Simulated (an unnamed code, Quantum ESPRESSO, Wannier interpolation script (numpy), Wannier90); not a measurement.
# IrPt: Hall conductivities by two programs, part 2 of 2

Aim: run one cell of IrPt through two programs and see how far the Hall conductivities agree.

unnamed code, and Quantum ESPRESSO with Wannier90; PBE, plane waves, spinors with spin–orbit coupling; Wannier interpolation.

So far. Step 4 (Sums over the zone): On the meshes from coarse to fine the spin Hall component z:xy at 300 K reads 774, 741 and 741 (hbar/e) S/cm. The last step changes it by under 1 %, so at the Fermi energy the sum has settled for this model. Step 5 (SCF on spinors, Quantum ESPRESSO): The run, held to time reversal, converged; its Fermi energy lies at 23.80 eV on this program's zero.

### Step 9. Berry-phase sums

Level of this step: Wannier interpolation of PBE plane-wave DFT on spinors with spin-orbit coupling, PseudoDojo norm-conserving fully relativistic potentials; rigid bands, intrinsic parts (Wannier interpolation script (numpy)).

The same sums are made on Wannier90's model.

A script takes Wannier90's subspace and gauge as they are, with no iterations of its own, and reads the exact spin matrices. Pairs of states closer than 0.02 eV are damped in the spin and orbital sums (the key broadening serves the optics alone). Meshes are rounded to multiples of the Wannier mesh, and the results are averaged over the point group, which imposes its zeros and equalities. 

The input, berry.in:

```
seed = w
model = wannier90
reduce_mesh = true
fermi_energy = 23.80052
temperature = 300
threads = 2
electrons = 19
meshes = 18 18 18  36 36 36  54 54 54
outer_window = 13.17 65.35
frozen_window = 13.17 26.8
broadening = 0.05
```

Launch:

```bash
python berry.py berry.in
```

The program printed:

```text
Wannier interpolation of Berry-phase quantities

 bands 74, functions 36, k-points 216 (6 6 6), neighbours 8
 states in the outer window: 66 to 72; frozen: 20 to 24
 subspace: Omega_I = 29.5747 A^2 [...]; least singular value of the projections 1.10e-01; [...]; share on the trial orbitals 0.9917
 total spread 50.8438 A^2
   n      centre (A)                     spread (A^2)
   1    0.0000    0.0000    0.0000     1.9954
   2    0.0000    0.0000    0.0000     1.9954
   3    0.0000    0.0000    0.0000     2.2909
   4    0.0000    0.0000    0.0000     2.2909
   5    0.0000    0.0000    0.0000     2.1622
   6    0.0000    0.0000    0.0000     2.1622
[...]
sums are averaged over 24 operations of the point group (12 with time reversal)
 Fermi level of the model for 19 electrons at 300 K: 23.8127 eV (+12 meV from the typed one)
 model ready after 22 s

 anomalous Hall conductivity at the Fermi level (S/cm)
   mesh            T = 0: yz          zx          xy    |  T: yz          zx          xy       seconds   points summed
   18   18   18          0.0         0.0         0.0  |         0.0         0.0         0.0      17.7      5832
   36   36   36          0.0         0.0         0.0  |         0.0         0.0         0.0      20.6      6912
   54   54   54          0.0         0.0         0.0  |         0.0         0.0         0.0      54.2     18360
 mesh 18 18 18: spin Hall z:xy x:yz y:zx     778.7    1299.1    1047.8; orbital    2480.3    3140.4    3641.3; Nernst   0.000   0.000   0.000
 mesh 36 36 36: spin Hall z:xy x:yz y:zx     738.9    1242.7    1006.0; orbital    2492.0    3165.1    3620.2; Nernst   0.000   0.000   0.000
 mesh 54 54 54: spin Hall z:xy x:yz y:zx     742.9    1230.2     988.8; orbital    2495.8    3162.5    3639.6; Nernst   0.000   0.000   0.000
 largest part removed by the averaging on the shifted mesh 18 18 18 (noise of model and mesh): ahc 0, shc 39, ohc 69

 at the Fermi level, T = 300 K: states below 18.998, density of states 2.671 /eV a cell
[...]
plasma energies xx yy zz (eV):    7.130    7.130    7.327
[...]
spin Hall conductivity ((hbar/e) S/cm); rows current, columns field
   x       -17.1        0.0        0.0
             0.0       17.1     1230.2
             0.0     -988.8        0.0
   y         0.0       17.1    -1230.2
            17.1        0.0        0.0
           988.8        0.0        0.0
   z         0.0      742.9        0.0
          -742.9        0.0        0.0
             0.0        0.0        0.0
 orbital (atom-centred) Hall conductivity ((hbar/e) S/cm); rows current, columns field
   x       -25.9        0.0        0.0
             0.0       25.9     3162.5
             0.0    -3639.6        0.0
   y         0.0       25.9    -3162.5
            25.9        0.0        0.0
          3639.6        0.0        0.0
   z         0.0     2495.8        0.0
         -2495.8        0.0        0.0
             0.0        0.0        0.0
[...]
done after 114 s
```

Wall time 1.9 min (2 threads of Arm Neoverse N1, shared host); peak memory 0.74 GiB.

The model follows the run's bands within 1.5 eV of the Fermi energy to 1.8 meV r.m.s. and 12 meV at worst, inside the 50 and 400 meV that were set as limits.

On the meshes from coarse to fine the spin Hall component z:xy at 300 K reads 779, 739 and 743 (hbar/e) S/cm. The last step changes it by under 1 %, so at the Fermi energy the sum has settled for this model.

### Step 10. The two chains compared

Potentials: norm-conserving in the unnamed code, norm-conserving in Quantum ESPRESSO (the same PseudoDojo files). Cutoffs 910 and 966 eV, self-consistent meshes 9×9×9 and 9×9×9, smearing 0.05 and 0.05 eV.

| quantity | unnamed code | Quantum ESPRESSO |
| --- | --- | --- |
| spin Hall conductivity ((hbar/e) S/cm) | 741 | 743 |
| miss along the path near the Fermi energy, r.m.s. (eV) | 0.001887 | 0.0018 |

The runs together, line x:yz. The spin Hall conductivity, x:yz by shift of the Fermi energy, zero at the neutral filling; values in (hbar/e) S/cm:

| shift of the Fermi energy (eV) | unnamed code | Quantum ESPRESSO |
| --- | --- | --- |
| -1.50 | -264 | -270 |
| -1.35 | -373 | -382 |
| -1.20 | -308 | -318 |
| -1.05 | -229 | -238 |
| -0.95 | -190 | -200 |
| -0.80 | -114 | -126 |
| -0.65 | -38 | -52.7 |
| -0.50 | 49.1 | 33.5 |
| -0.35 | 259 | 245 |
| -0.20 | 642 | 624 |
| -0.05 | 1094 | 1073 |
| 0.00 | 1252 | 1230 |
| 0.05 | 1398 | 1373 |
| 0.20 | 1777 | 1752 |
| 0.35 | 2070 | 2046 |
| 0.50 | 2162 | 2136 |
| 0.65 | 2031 | 2002 |
| 0.80 | 1892 | 1866 |
| 0.95 | 1869 | 1847 |
| 1.05 | 1901 | 1873 |
| 1.20 | 1719 | 1694 |
| 1.35 | 1424 | 1402 |
| 1.50 | 1170 | 1146 |

### Step 11. Size in conductance quanta

The volume an atom is 15.11 Å³, and its cube root, d = 2.47 Å, serves as a length scale. One conductance quantum over that length gives (e²/h)/d = 3.874×10⁻⁵ S / 2.47×10⁻⁸ cm = 1568 S/cm. The computed 743 (ħ/e) × S/cm is 0.47 of that. For a sample with a resistivity of 50 μΩ cm (σ = 2×10⁴ S/cm, a value assumed for the example) the spin Hall angle, θ = (2e/ħ) σ_s/σ, would be 2 × 743/20000 = 7.4 %; authors who leave out the factor 2 quote half of that.

### Step 12. Outcome

```
spin Hall conductivity, unnamed          : 741 (hbar/e) S/cm
spin Hall conductivity, Quantum ESPRESSO : 743 (hbar/e) S/cm
```

What this shows: The spin Hall conductivities, 741 and 743, differ by 0.27 % of the larger. Along the transition series the intrinsic spin Hall conductivity tends to be negative up to about seven s and d electrons an atom and positive beyond, following the sign of L·S. This crystal has 9.5, and its sign follows the trend. Over the scan the two curves (x:yz) lie furthest apart at a shift of 1.10 eV (1883 against 1851), which is 1.5 % of the larger curve's peak. Both models are summed by one script on like meshes, so this tests the states and the Wannier functions, not the sum. The spin operators differ too: projected for the unnamed code, exact for Quantum ESPRESSO. The orbital Hall values in the logs, 2795 and 2496, use the same shells but different trial orbitals. Only the intrinsic part is computed; wherever there are carriers, scattering adds side-jump and skew parts of either sign. The cell comes from a database of computed structures and need not be a phase that has been made.

[Logs and program files are shortened in this print: banners, set-up blocks, solver, clock and traceback lines can be left out without a mark of their own.]

[Logs are printed without paths, hosts, clocks, repeated set-up lines and the standing remarks that a program may print on its own settings, such as how far it seeks lower states.]

[Hosts, paths, dates, database ids (printed as entryN), source tags and the programs' standing remarks are cut or masked in the printed files.]

[Where a cell is said to come from a database of computed structures, the database is the Materials Project.]

[Lattice constants of own cells that a recipe calls measured were typed without a cited source.]

[This study's Quantum ESPRESSO runs used version 7.5.]
